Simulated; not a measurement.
**FeO in P-1, not its usual structure: exchange against strain, a fit and a prediction**

How does one exchange coupling of FeO in P-1, not its usual structure follow strain? One row of the series is withheld as a test of the fit.

Program: an electronic-structure code. Level of theory: PBEsol with U = 4.5 eV on Fe d; plane-wave spin-polarised DFT, collinear, PAW, exchange couplings from one run's states; PAW set soft_1. Results are calculated unless marked as measured.

In doubt: couplings from runs with rigid moments are approximate, which bears on exchange couplings and what follows from them; warnings of the run leave room for a lower electronic state (in some of the runs), so energies may not be the lowest and differences between runs may mislead.

### 1. Starting point

The structure is triclinic, space group P-1 (No. 2). Conventional cell: a = 3.049 Å, b = 3.084 Å, c = 5.275 Å, α = 87.04°, β = 88.50°, γ = 60.44°. Fe has 6 O at 2.17 to 2.30 Å nearest. Nearest to Fe lie 6 O at 2.17 to 2.23 Å. O has 6 Fe at 2.17 to 2.30 Å nearest. Farther neighbours and most contacts between anions are not listed.

### 2. The reference run

input.yaml reads:

```yaml
crystal:
  lattice:
    - [3.0488587354, 0.0, 0.0]
    - [1.5215942087, 2.6823606015, 0.0]
    - [0.1382020491, 0.2344548864, 5.2676308955]
  atoms:
    - { symbol: Fe, position: [0.5, 0.5, 0.0], spin: 3.4 }
    - { symbol: Fe, position: [0.5, 0.5, 0.5], spin: -3.4 }
    - { symbol: O, position: [0.163763, 0.170933, 0.255701] }
    - { symbol: O, position: [0.836237, 0.829067, 0.744299] }
magnetization:
  spin_polarized: true
kpoints:
  mp_grid: { grid: [10, 10, 6] }
  band_path:
    path:
      - [0.0, 0.0, 0.0]
      - [-0.5, 0.0, 0.0]
      - [0.0, 0.0, -0.5]
      - [0.0, 0.0, 0.0]
      - [0.0, -0.5, 0.0]
      - [-0.5, -0.5, -0.5]
      - [0.0, 0.0, 0.0]
    npoints: 11
hamiltonian:
  xc: pbesol
  hubbard:
    sites: [{ species: Fe, l: d, u_eff: 4.5, starting_ns: occupation_matrices }]
    projectors: ortho-atomic
  pseudopotentials: { kind: paw, paw: { folder: soft_1 }, xc_functional: pbe }
scf:
  occupations: { method: fermi_dirac, width: 0.05 }
  lower_state_search: "off"
output:
  write_bands: true
  eigenstates:
    nscf_kmesh: { grid: [10, 10, 6] }
    top_band: c44
    exchange_couplings: { magnetic: [{ species: Fe }], moments: rigid }
checkpoint:
  read: ground.run
```

Started as:

```bash
dft run input.yaml --threads 4 --pin off --max-ram 8192MiB --backend cpu --events-out ev --progress --plain --runs-dir out
```

Numbers of over 12 decimals in the logs are rounded to 6 here.

What it wrote:

```text
[...]
k-point 1 ↑: bands = [... 18 lower, 9.7522, 10.2473, 10.6997, 11.1292, 13.5271, 14.9528, 15.1428, 15.9198, ... 5 higher]
  k-point 2 ↑: bands = [... 18 lower, 9.4684, 10.5877, 10.9646, 11.0630, 14.4274, 14.8125, 15.0982, 15.8990, ... 5 higher]
  k-point 303 ↓: bands = [... 18 lower, 8.9847, 10.0716, 10.7651, 10.9789, 14.8233, 15.2234, 15.6246, 16.2787, ... 5 higher]
Occupation matrices written to <dir>
[key lines of the parts left out:]
SCF converged after 14 iterations
Magnetization: -0.0000 μB (22.0000 up, 22.0000 down)
Free energy (F): -10014.678889 eV
Fermi energy:    12.433895 eV
```

Run time: 28 s. Hardware: 4 threads of Intel Xeon 6975P-C (Granite Rapids), shared host; peak memory 1.5 GiB.

The state is antiferromagnetic, the couplings are taken by the formula for rigid moments, and E = −Σ J_ij e_i·e_j over ordered pairs of unit vectors. The series follows the Fe–Fe pairs at 3.95 Å that are the strongest in this run. The other runs scale the cell and the atoms with it by 1 + ε, without relaxing, and converge the same order anew.

### 3. The series

| strain ε (%) | J (meV) | mean-field temperature (K) | largest moment (μB) | cheapest rotation on the mesh | gap |
| --- | --- | --- | --- | --- | --- |
| -4 | -5.415 | 309 | 3.34 | not negative | open |
| -2 | ? | ? | ? | ? | ? |
| -1 | -3.848 | 221 | 3.41 | not negative | open |
| 0 | -3.426 | 198 | 3.43 | not negative | open |
| +1 | -3.045 | 177 | 3.45 | not negative | open |
| +2 | -2.707 | 158 | 3.47 | not negative | open |
| +4 | -2.14 | 124 | 3.51 | not negative | open |

The cheapest rotation is the lowest energy of a small turn of the moments; a negative one marks a state that is not the lowest by its couplings. Wanted: J at strain ε = -2 %.

### 4. The fit

J is a net of several terms, and no law is assured; as a first guess try a power of the distance, |J| ∝ d^(−n), a straight line of ln|J| against ln(1 + ε): ln|J| = a + b ln(1 + ε), with n = −b.

| x = ln(1 + ε) | y = ln\|J\| | x − x̄ | y − ȳ | fit |
| --- | --- | --- | --- | --- |
| -0.04082 | 1.689 | -0.0438 | 0.499 | 1.698 |
| -0.01005 | 1.348 | -0.0131 | 0.158 | 1.341 |
| 0 | 1.231 | -0.00302 | 0.0417 | 1.225 |
| 0.009950 | 1.114 | 0.00693 | -0.0762 | 1.109 |
| 0.01980 | 0.9958 | 0.0168 | -0.194 | 0.9951 |
| 0.03922 | 0.7608 | 0.0362 | -0.429 | 0.7699 |

With x̄ = 0.003017 and ȳ = 1.190, least squares gives b = Σ(x − x̄)(y − ȳ)/Σ(x − x̄)² = -11.60 and a = ȳ − b x̄ = 1.225. At x = -0.02020 the line gives y = 1.459, so J = -4.30 meV.

### 5. Outcome

| Item | Value |
| --- | --- |
| J predicted by the fit | -4.30 meV |
| J of the withheld run | -4.31 meV |
| mean-field temperature of the withheld run | 246 K |
| largest moment of the withheld run | 3.39 μB |
| its cheapest rotation and gap | not negative, open |

What this shows: The fit predicts -4.30 meV, and the withheld run gave -4.31 meV: a miss of under 1 %. The line holds the rows used within 1 % of J. At constrained moments the reference run gives -2.77 meV for these pairs.

Caveats: Leaving out the upper third of the empty bands moves the rigid couplings by up to 5.2 % in these runs, a measure of how firm the rows are. Computed site moments are counted inside spheres whose size follows the cell. Couplings at rigid moments can miss size and sign. Atoms were strained with the cell and not relaxed. Temperatures are mean-field values for classical spins, which lie above the model's own transition. Against total energies, these couplings put the other orders at 7.5 meV («antiferro q=(1/2,0,0) +−+−», self-consistent 0.20), 26 meV («antiferro q=(0,0,1/2) +−+−», self-consistent 16), 38 meV («antiferro q=(1/2,0,0) +−−+», self-consistent 37) and 59 meV («ferro ++», self-consistent 39) a magnetic atom above «antiferro +−» (free energies at a smearing of 0.05 eV; pairs out to 9.9 Å, the last 1 Å of which moves the sums by up to 0.045 meV; q in fractions of the reciprocal vectors of the smallest cell). The cell is a computed entry of a database, at its computed volume; whether it is the phase that this substance takes at low temperature was not checked, so the results belong to this structure alone. The program's own search for lower states was off in the run that this rests on.

[Logs and program files are shortened in this print: banners, set-up blocks, solver, clock and traceback lines can be left out without a mark of their own.]

[Logs are printed without paths, hosts, clocks, repeated set-up lines and the standing remarks that a program may print on its own settings, such as how far it seeks lower states.]

[Hosts, paths, dates, database ids (printed as entryN), source tags and the programs' standing remarks are cut or masked in the printed files.]

[Where a cell is said to come from a database of computed structures, the database is the Materials Project.]
